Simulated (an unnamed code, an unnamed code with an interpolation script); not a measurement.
# Ge3N4 (I-43d): quasiparticle bands by Wannier interpolation

Wanted: quasiparticle gap and band widths of Ge3N4 (I-43d) over the whole zone.

Main program and level: unnamed code; LDA, Wannier functions and G0W0, plane waves, PAW.

### Step 1. Starting point

The structure is cubic, space group I-43d (No. 220). Conventional cell: a = 6.865 Å, b = 6.865 Å, c = 6.865 Å, α = 90.00°, β = 90.00°, γ = 90.00°. Nearest to Ge lie 4 N at 1.86 Å. N has 3 Ge at 1.86 Å nearest. Farther neighbours and most contacts between anions are not listed.

Structure file:

```xyz
14
Lattice="-3.4326 3.4326 3.4326 3.4326 -3.4326 3.4326 3.4326 3.4326 -3.4326" Properties=species:S:1:pos:R:3 pbc="T T T"
Ge    2.5744    3.4326   -1.7163
Ge   -1.7163    2.5744    3.4326
Ge    0.8582    3.4326    1.7163
Ge    1.7163    0.8582    3.4326
Ge    3.4326   -1.7163    2.5744
Ge    3.4326    1.7163    0.8581
N     1.9058    1.9058    1.9058
N     0.1895   -0.1895    3.2431
N     1.5268    4.9594   -1.5268
N     3.2431    0.1895   -0.1895
N    -1.5268    1.5268    4.9594
N     0.1895    0.1895    0.1895
N     4.9594   -1.5268    1.5268
N    -0.1895    3.2431    0.1895
```

The cell and positions come from the Crystallography Open Database and are kept as given unless a step says otherwise. This is not the form that Ge3N4 usually takes at ambient conditions. The default PAW set here is soft_2. Its files were made with PBE.

### Step 2. LDA bands

The cheap functional maps the bands first; the places of the edges decide which points the dearer methods must see.

This step: DFT, LDA, plane waves, PAW.

Contents of input.yaml:

```yaml
crystal:
  lattice:
    - [-3.4326, 3.4326, 3.4326]
    - [3.4326, -3.4326, 3.4326]
    - [3.4326, 3.4326, -3.4326]
  atoms:
    - { symbol: Ge, position: [0.25, 0.125, 0.875] }
    - { symbol: Ge, position: [0.875, 0.25, 0.125] }
    - { symbol: Ge, position: [0.75, 0.375, 0.625] }
    - { symbol: Ge, position: [0.625, 0.75, 0.375] }
    - { symbol: Ge, position: [0.125, 0.875, 0.25] }
    - { symbol: Ge, position: [0.375, 0.625, 0.75] }
    - { symbol: "N", position: [0.5552, 0.5552, 0.5552] }
    - { symbol: "N", position: [0.4448, 0.5, 0.0] }
    - { symbol: "N", position: [0.5, 0.0, 0.9448] }
    - { symbol: "N", position: [0.0, 0.4448, 0.5] }
    - { symbol: "N", position: [0.9448, 0.5, 0.0] }
    - { symbol: "N", position: [0.0552, 0.0552, 0.0552] }
    - { symbol: "N", position: [0.0, 0.9448, 0.5] }
    - { symbol: "N", position: [0.5, 0.0, 0.4448] }
kpoints:
  mp_grid: { grid: [4, 4, 4] }
  band_path:
    path:
      - [[0.0, 0.0, 0.0], [0.5, -0.5, 0.5], [0.0, 0.0, 0.5], [0.0, 0.0, 0.0], [0.25, 0.25, 0.25], [0.5, -0.5, 0.5]]
      - [[0.25, 0.25, 0.25], [0.0, 0.0, 0.5]]
    npoints: 10
hamiltonian:
  xc: lda
scf:
  occupations: { method: fermi_dirac, width: 0.02 }
  n_extra_bands: 86
output:
  eigenvalues: true
  fatbands: true
```

Launch:

```sh
$ dft run input.yaml --threads 16 --pin off --max-ram 64512MiB --backend cuda --events-out ev --progress --plain --runs-dir out --devices 1 --max-vram 78GiB
```

Numbers of over 12 decimals in the logs are rounded to 6 here.

The log of the run:

```text
scf.n_extra_bands = 86 over 62 filled bands (N_el = 124.0): the run solves 148 bands
GPUs: using 1 of 1 available (devices: 1).
Engine: dft, aarch64-unknown-linux-gnu
Pseudopotentials: kind: paw
Pseudopotential: Ge, paw, valence charge 14, recommended cutoff 420 eV (normal), Ge.paw
Pseudopotential: N, paw, valence charge 5, recommended cutoff 420 eV (normal), N.paw
Functional definition: SPW92
  exchange = slater_x
  correlation = pw_c
device memory: the entry about to start is reckoned to put 15.0 GiB on a device that reports 171.2 GiB free (of which the cap on the GPU budget leaves the run 78.0 GiB)
GPU FFT provider: cuFFT
GPU libraries: cuBLAS 13.8.1, cuFFT 12.4.0, cuSOLVER 12.3.2
GPU matrix products: emulated (plane waves: as basis.precision tells), large ones in fixed point in workspaces of 1.00 GiB
Crystal: 14 atoms, lattice volume = 161.782 Å³
Basis set: ecut = 420 eV, 3103 PW (Γ)
Bands: 148, of which v1, the nominal top of the filled ones, is band 62 counted from 1 (61 counted from 0)
Symmetry: 24 space group operations
Space group: I-43d (ITA 220), of the structure as read, at distance tolerance 5.4e-5 Å
k-points: 8 of 64 (time reversal used)
Non-local potential: Ge, projectors of the file, l = 0: 2, l = 1: 2, l = 2: 3, l = 3: 1
Non-local potential: N, projectors of the file, l = 0: 2, l = 1: 2, l = 2: 1
PAW form: soft (Blöchl's): semilocal exchange-correlation on the pseudo side does not see the compensation charge
PAW frozen core: Ge, regenerated for the run's functional, and the local potential with it (the file was generated under x = pbe(κ = 0.804, μ = 0.219515), c = pbe(β = 0.066725))
PAW frozen core: N, regenerated for the run's functional, and the local potential with it (the file was generated under x = pbe(κ = 0.804, μ = 0.219515), c = pbe(β = 0.066725))
PAW one-centre angular grid: Ge, 590 points (default); XC on 64 Gauss nodes
PAW one-centre angular grid: N, 110 points (default); XC on 64 Gauss nodes
Initial density: superposition of atomic densities (neutral atoms: chi_scale 0, normalization atom), corrected by the library's trained network
Initial wavefunctions: pseudopotential atomic-orbital guess
GPU buffer pool allocated for 64000 grid points (all kernels)
GPU transforms: local potential and band sums: pruned to the plane-wave sphere, on 40×40×40
Functional: x = slater, c = lda
SCF iter   1: F=—  HF=-28286.926015 eV  |F-HF|=—  |Δ(HF+E_count)|=         —  Δρ=1.16e-2  dr2=2.25e-1  ethr=1.77e-3  ⟨swp⟩=5.9  Hψ=5572  notcnv=0  defer=283
preconditioner: auto → Resta (q_TF=auto, 2.610 Å⁻¹)  ε∞=1.9  [insulator: Δε(μ)=1.527 eV  Ē_g=33.560 eV  σ=0.020 eV  W_gap=1.00  n_scr=54 (ndim 8)  ℏωp=32.5 eV  f_vac=0.001  D(μ)=0.00/eV (n_scr^D=0)  ε∞_Penn≈1.9]
SCF iter   2: F=—  HF=-28286.869825 eV  |F-HF|=—  |Δ(HF+E_count)|=   5.62e-2  Δρ=5.56e-3  dr2=5.48e-2  ethr=1.82e-4  ⟨swp⟩=1.6  Hψ=1383  notcnv=0  defer=595
SCF iter   3: F=—  HF=-28286.853888 eV  |F-HF|=—  |Δ(HF+E_count)|=   1.59e-2  Δρ=4.90e-4  dr2=2.52e-4  ethr=4.42e-5  ⟨swp⟩=2.0  Hψ=818  notcnv=0  defer=641
SCF iter   4: F=—  HF=-28286.853583 eV  |F-HF|=—  |Δ(HF+E_count)|=   3.05e-4  Δρ=1.68e-4  dr2=2.35e-5  ethr=2.03e-7  ⟨swp⟩=2.0  Hψ=979  notcnv=0  defer=641
SCF iter   5: F=—  HF=-28286.853559 eV  |F-HF|=—  |Δ(HF+E_count)|=   2.39e-5  Δρ=2.91e-5  dr2=1.18e-6  ethr=1.90e-8  ⟨swp⟩=2.0  Hψ=1039  notcnv=0  defer=641
SCF iter   6: F=-28286.853558 eV  HF=-28286.853558 eV  |F-HF|=8.70e-9  |Δ(HF+E_count)|=   9.16e-7  Δρ=6.20e-6  dr2=4.77e-8  ethr=8.06e-11  ⟨swp⟩=9.8  Hψ=6580  notcnv=0
SCF 1 converged in 6 iterations: F = -28286.853558 eV  dr2 = 4.77e-8
[...]
device memory: the entry about to start is reckoned to put 14.0 GiB on a device that reports 171.2 GiB free (of which the cap on the GPU budget leaves the run 78.0 GiB)
NSCF: frozen V_eff on 62 k-points
SCF converged after 6 iterations
Free energy (F): -28286.853558 eV
Harris-Foulkes:  -28286.853558 eV  (|F-HF|=8.70e-9)
Internal energy: -28286.853558 eV  (E = F + TS)
E sigma→0 (E₀):  -28286.853558 eV
Fermi energy:    10.514338 eV
--- Per-component energies (eV) ---
  E_band       = -715.485577
  E_kinetic    = 1716.938426
  E_local      = -15130.724855  (includes V_loc(G=0)·N_el)
  E_nonlocal   = 2935.410751
  E_hartree    = 6433.524239
  E_xc         = -920.568849
  E_vxc        = -992.001743  (∫ρ·V_xc dr)
  E_paw        = -12622.587405  (= ΣΔE_a)
  E_vpaw       = -2112.168767  (= ΣTr[D̂ρ^β])
  E_aug_tail   = 0.001633  (compensation charges beyond the density's cutoff)
  E_ewald      = -10710.937807
  E_core_change = 12.090310  (= ΣΔE_core)
  E_smearing   = -0.000000  (= −TS)
  E_closure    = -0.000000  (closes the sum)
  Σ components = -28286.853558   (vs F -28286.853558, Δ=0.00e0)
--- Band table (eV; the first three rows and the last of 8) ---
  k-point 0: bands = [... 58 lower, 9.5987, 9.5987, 9.5987, 9.6419, 11.2864, 12.5677, 12.5677, 12.5677, ... 82 higher]
  k-point 1: bands = [... 58 lower, 8.7956, 9.2647, 9.6204, 9.6397, 12.4128, 12.7810, 12.9199, 13.3050, ... 82 higher]
  k-point 2: bands = [... 58 lower, 8.6503, 8.6503, 9.6707, 9.6707, 13.3200, 13.3200, 13.9843, 13.9843, ... 82 higher]
  k-point 7: bands = [... 58 lower, 8.1611, 8.1611, 8.5160, 8.5160, 14.6535, 14.6535, 14.6535, 14.6535, ... 82 higher]
```

Wall time 3.3 s (1 × NVIDIA GB200 (shared by 2 runs) with 16 threads of Arm Neoverse V2, shared host); peak memory 1.2 GiB.

Numbers from this step:

```yaml
filled_bands: 62
gap: 1.614 eV
valence_top_at: k = (0.000, 0.000, 0.450)
conduction_bottom_at: Γ
least_direct_gap: 1.645 eV
```

The gap is indirect, with the least direct gap 0.03 eV higher.

### Step 3. Wannier functions (Ge:4s Ge:4p N:2p) on 8×8×8

Localised functions give a small Hamiltonian that interpolates between mesh points at no cost.

This step: maximally localised Wannier functions, LDA, plane waves, PAW.

input.yaml, the sections that differ from step 2:

```yaml
kpoints:
  mp_grid: { grid: [4, 4, 4] }
scf:
  occupations: { method: fixed }
  n_extra_bands: 86
output:
  wannier:
    kmesh: [8, 8, 8]
    projections:
      - { species: Ge, l: s, shell: 4 }
      - { species: Ge, l: p, shell: 4 }
      - { species: "N", l: p, shell: 2 }
    minimise: true
    write_hr: true
    seedname: w
    conv_tol: 1.0e-06
    max_iter: 20000
    stability_check: false
    disentanglement:
      window: [-0.69, 21.92]
      frozen_window: [-0.69, 14.29]
      conv_tol: 1.0e-08
# crystal, hamiltonian: as in step 2
```

The log of the run:

```text
[...]
GPUs: using 1 of 1 available (devices: 1).
[...]
Crystal: 14 atoms, lattice volume = 161.782 Å³
Basis set: ecut = 420 eV, 3103 PW (Γ)
Bands: 148, of which v1, the nominal top of the filled ones, is band 62 counted from 1 (61 counted from 0)
Symmetry: 24 space group operations
[...]
k-points: 8 of 64 (time reversal used)
[...]
SCF iter   1: F=—  HF=-28286.926103 eV  |F-HF|=—  |Δ(HF+E_count)|=         —  Δρ=1.15e-2  dr2=2.23e-1  ethr=1.77e-3  ⟨swp⟩=4.9  Hψ=4026  notcnv=0  defer=660
[...]
SCF iter   7: F=-28286.853558 eV  HF=-28286.853558 eV  |F-HF|=1.35e-9  |Δ(HF+E_count)|=   9.98e-8  Δρ=1.44e-6  dr2=1.42e-9  ethr=8.06e-11  ⟨swp⟩=10.6  Hψ=7526  notcnv=0
SCF 1 converged in 7 iterations: F = -28286.853558 eV  dr2 = 1.42e-9
[...]
NSCF: frozen V_eff on 8 k-points
the band table was solved once the SCF had ended and its energy, with any forces and stress, was formed, with the checks that follow a solve (3887 applications of the Hamiltonian). They found nothing against the state; the energy, forces and stress were not computed again (output.eigenvalues in the input reference)
[...]
the Wannier pass solved 32 of the 512 points of its mesh, and has the states at the others by symmetry: states obtained by the crystal's operations at points that were solved too leave a residual of 3.40e-13 eV (read by the count's bands and the next), within 3.70e-6 eV
SCF converged after 7 iterations
Free energy (F): -28286.853558 eV
[...]
Internal energy: -28286.853558 eV  (E = F + TS)
[...]
Wannier search: line search 4200 of at most 20000: gauge-dependent spread (as the search counts it) 5.6143751 Å², largest recent change 2.6e-6 Å² against conv_tol 1.0e-6 Å², 0 stops escaped
[...]
```

Wall time 2.3 min (1 × NVIDIA GB200 (shared by 2 runs) with 16 threads); peak memory 3.6 GiB.

This step gave:

```
gauge-invariant spread     : 71.37 Å²
diagonal spread            : 0.05531 Å²
off-diagonal spread        : 5.555 Å²
total spread               : 76.98 Å²
least projectability       : 0.1736
localisation steps         : 6968
disentanglement steps      : 58
r.m.s. interpolation error : 1.10e-4 eV
r.m.s. error near the gap  : 1.45e-4 eV
```

Near the gap the model misses directly solved bands by 0.1 meV r.m.s. and by 1 meV at most in the window tested. This tests the starting bands, not the corrections carried with them.

Wannier functions, by row, the first 40 of 48 rows:

| function | x (Å) | y (Å) | z (Å) | spread (Å²) | nearest atom | distance (Å) |
| --- | --- | --- | --- | --- | --- | --- |
| 1 | 2.028 | 3.317 | -1.031 | 2.149 | Ge1 | 0.884 |
| 2 | -1.031 | 2.028 | 3.317 | 2.149 | Ge2 | 0.884 |
| 3 | 0.312 | 4.118 | 1.6 | 2.149 | Ge3 | 0.884 |
| 4 | 1.031 | 1.405 | 3.317 | 2.149 | Ge4 | 0.884 |
| 5 | 2.747 | -1.832 | 3.121 | 2.149 | Ge5 | 0.884 |
| 6 | 3.549 | 2.402 | 1.405 | 2.149 | Ge6 | 0.884 |
| 7 | 2.028 | 3.549 | -2.402 | 2.149 | Ge1 | 0.884 |
| 8 | 3.121 | 4.118 | -1.6 | 2.149 | Ge1 | 0.884 |
| 9 | 3.121 | 2.747 | -1.832 | 2.149 | Ge1 | 0.884 |
| 10 | -1.832 | 3.121 | 2.747 | 2.149 | Ge2 | 0.884 |
| 11 | -2.402 | 2.028 | 3.549 | 2.149 | Ge2 | 0.884 |
| 12 | -1.6 | 3.121 | 4.118 | 2.149 | Ge2 | 0.884 |
| 13 | 1.405 | 3.317 | 1.031 | 2.149 | Ge3 | 0.884 |
| 14 | 1.405 | 3.549 | 2.402 | 2.149 | Ge3 | 0.884 |
| 15 | 0.312 | 2.747 | 1.832 | 2.149 | Ge3 | 0.884 |
| 16 | 1.832 | 0.312 | 2.747 | 2.149 | Ge4 | 0.884 |
| 17 | 2.402 | 1.405 | 3.549 | 2.149 | Ge4 | 0.884 |
| 18 | 1.6 | 0.312 | 4.118 | 2.149 | Ge4 | 0.884 |
| 19 | 3.317 | -1.031 | 2.028 | 2.149 | Ge5 | 0.884 |
| 20 | 4.118 | -1.6 | 3.121 | 2.149 | Ge5 | 0.884 |
| 21 | 3.549 | -2.402 | 2.028 | 2.149 | Ge5 | 0.884 |
| 22 | 4.118 | 1.6 | 0.312 | 2.149 | Ge6 | 0.884 |
| 23 | 2.747 | 1.832 | 0.312 | 2.149 | Ge6 | 0.884 |
| 24 | 3.317 | 1.031 | 1.405 | 2.149 | Ge6 | 0.884 |
| 25 | 1.928 | 1.888 | 1.887 | 1.058 | N7 | 0.034 |
| 26 | 1.887 | 1.928 | 1.888 | 1.058 | N7 | 0.034 |
| 27 | 1.888 | 1.887 | 1.928 | 1.058 | N7 | 0.034 |
| 28 | 0.172 | -0.211 | 3.262 | 1.058 | N8 | 0.034 |
| 29 | 0.171 | -0.172 | 3.221 | 1.058 | N8 | 0.034 |
| 30 | 0.211 | -0.171 | 3.261 | 1.058 | N8 | 0.034 |
| 31 | 1.505 | 4.977 | -1.546 | 1.058 | N9 | 0.034 |
| 32 | 1.546 | 4.937 | -1.544 | 1.058 | N9 | 0.034 |
| 33 | 1.544 | 4.978 | -1.505 | 1.058 | N9 | 0.034 |
| 34 | 3.261 | 0.211 | -0.171 | 1.058 | N10 | 0.034 |
| 35 | 3.262 | 0.172 | -0.211 | 1.058 | N10 | 0.034 |
| 36 | 3.221 | 0.171 | -0.172 | 1.058 | N10 | 0.034 |
| 37 | -1.505 | 1.544 | 4.978 | 1.058 | N11 | 0.034 |
| 38 | -1.546 | 1.505 | 4.977 | 1.058 | N11 | 0.034 |
| 39 | -1.544 | 1.546 | 4.937 | 1.058 | N11 | 0.034 |
| 40 | 0.172 | 0.211 | 0.171 | 1.058 | N12 | 0.034 |

Frozen up to 4.61 eV; above it the model need not follow the bands. The electronic bands at the labelled points (eV, zero at the valence-band top):

```csv
point,band 59,band 60,band 61,band 62,band 63,band 64,band 65,band 66
Γ,-0.07,-0.07,-0.07,-0.03,1.61,2.89,2.89,2.89
halfway,-0.99,-0.63,-0.35,-0.35,3.20,3.52,3.73,4.24
H,-1.51,-1.51,-1.16,-1.16,4.98,4.98,4.98,4.98
halfway,-1.15,-1.15,-0.45,-0.45,4.15,4.15,4.60,4.60
N,-1.02,-1.02,0.00,0.00,3.65,3.65,4.31,4.31
halfway,-0.88,-0.41,-0.05,-0.03,2.74,3.11,3.25,3.63
Γ,-0.07,-0.07,-0.07,-0.03,1.61,2.89,2.89,2.89
halfway,-1.25,-0.25,-0.11,-0.11,3.07,3.41,3.41,3.82
P,-0.44,-0.44,-0.44,-0.44,4.48,4.48,4.48,4.48
halfway,-0.89,-0.89,-0.77,-0.12,4.13,4.13,4.85,4.85
H,-1.51,-1.51,-1.16,-1.16,4.98,4.98,4.98,4.98
jump to P,-0.44,-0.44,-0.44,-0.44,4.48,4.48,4.48,4.48
halfway,-0.84,-0.84,-0.12,-0.12,3.96,3.96,4.46,4.46
N,-1.02,-1.02,0.00,0.00,3.65,3.65,4.31,4.31
```

The same for Kohn-Sham, solved directly:

| point | band 59 | band 60 | band 61 | band 62 | band 63 | band 64 | band 65 | band 66 |
| --- | --- | --- | --- | --- | --- | --- | --- | --- |
| Γ | -0.07 | -0.07 | -0.07 | -0.03 | 1.61 | 2.89 | 2.89 | 2.89 |
| H | -1.51 | -1.51 | -1.16 | -1.16 | 4.98 | 4.98 | 4.98 | 4.98 |
| N | -1.02 | -1.02 | 0.00 | 0.00 | 3.65 | 3.65 | 4.31 | 4.31 |
| Γ | -0.07 | -0.07 | -0.07 | -0.03 | 1.61 | 2.89 | 2.89 | 2.89 |
| P | -0.44 | -0.44 | -0.44 | -0.44 | 4.48 | 4.48 | 4.48 | 4.48 |
| H | -1.51 | -1.51 | -1.16 | -1.16 | 4.98 | 4.98 | 4.98 | 4.98 |
| P | -0.44 | -0.44 | -0.44 | -0.44 | 4.48 | 4.48 | 4.48 | 4.48 |
| N | -1.02 | -1.02 | 0.00 | 0.00 | 3.65 | 3.65 | 4.31 | 4.31 |

### Step 4. G0W0 at every point of the mesh: 4×4×4 mesh, 1198 empty bands, screening to 220 eV

Now the one-shot GW correction: screening in the RPA, then the self-energy of the levels asked for.

This step: G0W0 on LDA, plane waves, PAW.

input.yaml, the sections that differ from step 3:

```yaml
scf:
  occupations: { method: fixed }
gw:
  n_empty_bands: 1198
  ecut_chi: 220.0
  qp_bands: [v24, c6]
  screening: { model: contour_deformation }
# crystal, kpoints, hamiltonian: as in step 3
# output: removed
```

The log of the run:

```text
GPUs: using 1 of 1 available (devices: 1).
[...]
Crystal: 14 atoms, lattice volume = 161.782 Å³
Basis set: ecut = 420 eV, 3103 PW (Γ)
Bands: 76, of which v1, the nominal top of the filled ones, is band 62 counted from 1 (61 counted from 0)
Symmetry: 24 space group operations
[...]
k-points: 8 of 64 (time reversal used)
[...]
SCF iter   1: F=—  HF=-28286.923408 eV  |F-HF|=—  |Δ(HF+E_count)|=         —  Δρ=1.16e-2  dr2=2.22e-1  ethr=1.77e-3  ⟨swp⟩=5.0  Hψ=2173  notcnv=0  defer=86
[...]
SCF iter   7: F=-28286.853558 eV  HF=-28286.853558 eV  |F-HF|=1.67e-10  |Δ(HF+E_count)|=   1.41e-7  Δρ=1.99e-6  dr2=5.49e-9  ethr=8.06e-11  ⟨swp⟩=9.1  Hψ=2127  notcnv=0
SCF 1 converged in 7 iterations: F = -28286.853558 eV  dr2 = 5.49e-9
[...]
G₀W₀ screening: q 1/8
[... further progress lines ...]
SCF converged after 7 iterations
Free energy (F): -28286.853558 eV
[...]
Internal energy: -28286.853558 eV  (E = F + TS)
E sigma→0 (E₀):  -28286.853558 eV
Fermi energy:    9.670628 eV
[...]
6    42      1.8755   -22.5261     4.3038   -17.3928  0.7349     1.0392     1.0460  root
     6    43      3.2664   -22.4006     3.8612   -17.7354  0.7402     2.4577     2.4624  root
     6    44      3.2664   -22.4006     3.8612   -17.7354  0.7402     2.4577     2.4624  root
     6    45      3.9120   -20.7725     3.7346   -16.2351  0.7415     3.0976     3.1092  root
     6    46      3.9120   -20.7725     3.7346   -16.2351  0.7415     3.0976     3.1092  root
     6    47      4.6239   -21.1770     3.5182   -16.8743  0.7466     3.8300     3.8394  root
     6    48      4.6239   -21.1770     3.5182   -16.8743  0.7466     3.8300     3.8394  root
     6    49      5.0689   -21.1620     3.3295   -17.0539  0.7500     4.2820     4.2904  root
     6    50      5.0689   -21.1620     3.3295   -17.0539  0.7500     4.2820     4.2904  root
     6    51      5.5858   -21.4103     3.1833   -17.4708  0.7555     4.8188     4.8296  root
     6    52      5.5858   -21.4103     3.1833   -17.4708  0.7555     4.8188     4.8296  root
     6    53      6.0891   -21.6152     3.1083   -17.7682  0.7533     5.3441     5.3504  root
     6    54      6.0891   -21.6152     3.1083   -17.7682  0.7533     5.3441     5.3504  root
     6    55      7.5398   -21.4061     3.4404   -17.2271  0.7455     6.7875     6.8011  root
[...]
7    64     14.6535    -8.2468    -4.8236   -13.7571  0.8056    15.3471    15.3401  root
     7    65     14.6535    -8.2468    -4.8236   -13.7571  0.8056    15.3471    15.3401  root
     7    66     14.6535    -8.2468    -4.8236   -13.7571  0.8056    15.3471    15.3401  root
     7    67     14.6535    -8.2468    -4.8236   -13.7571  0.8056    15.3471    15.3401  root
     7    68     14.6535    -8.2468    -4.8236   -13.7571  0.8056    15.3471    15.3401  root
```

The job ended after 82 s (1 × NVIDIA GB200 (shared by 2 runs) with 16 threads; peak memory 3.4 GiB).

This step gave:

```yaml
bands_summed: 1260
rpa_eps_infinity_on_this_mesh_eigenvalues: 5.824, 5.824, 5.824
plane_waves_in_the_screening_matrix: 1205
q_points_in_the_mesh: 64
g0w0_gap_on_the_mesh: 2.939 eV
k_of_the_valence_top: 0, 0, -0.5
k_of_the_conduction_bottom: 0, 0, 0
starting_gap_on_the_mesh: 1.616 eV
z_at_the_valence_top: 0.7550
z_at_the_conduction_bottom: 0.7964
least_direct_g0w0_gap_on_the_computed_points: 2.989 eV
```

The gap on the mesh goes from 1.62 eV to 2.94 eV, a correction of +1.32 eV. Between the two edge states, bare exchange in place of the xc potential would open the gap by 8.74 eV, and correlation takes back 7.41 eV.

(Continued in part 2 of 2.)

[Paths, hosts, dates, memory and timing lines, banners, echoed tables and standing remarks are left out of the program output.]

[Logs are printed without paths, hosts, clocks, repeated set-up lines and the standing remarks that a program may print on its own settings, such as how far it seeks lower states.]

[Runs of the session that timed out or met a known fault of the program may be left out.]

[Hosts, paths, dates, database ids (printed as entryN), source tags and the programs' standing remarks are cut or masked in the printed files.]
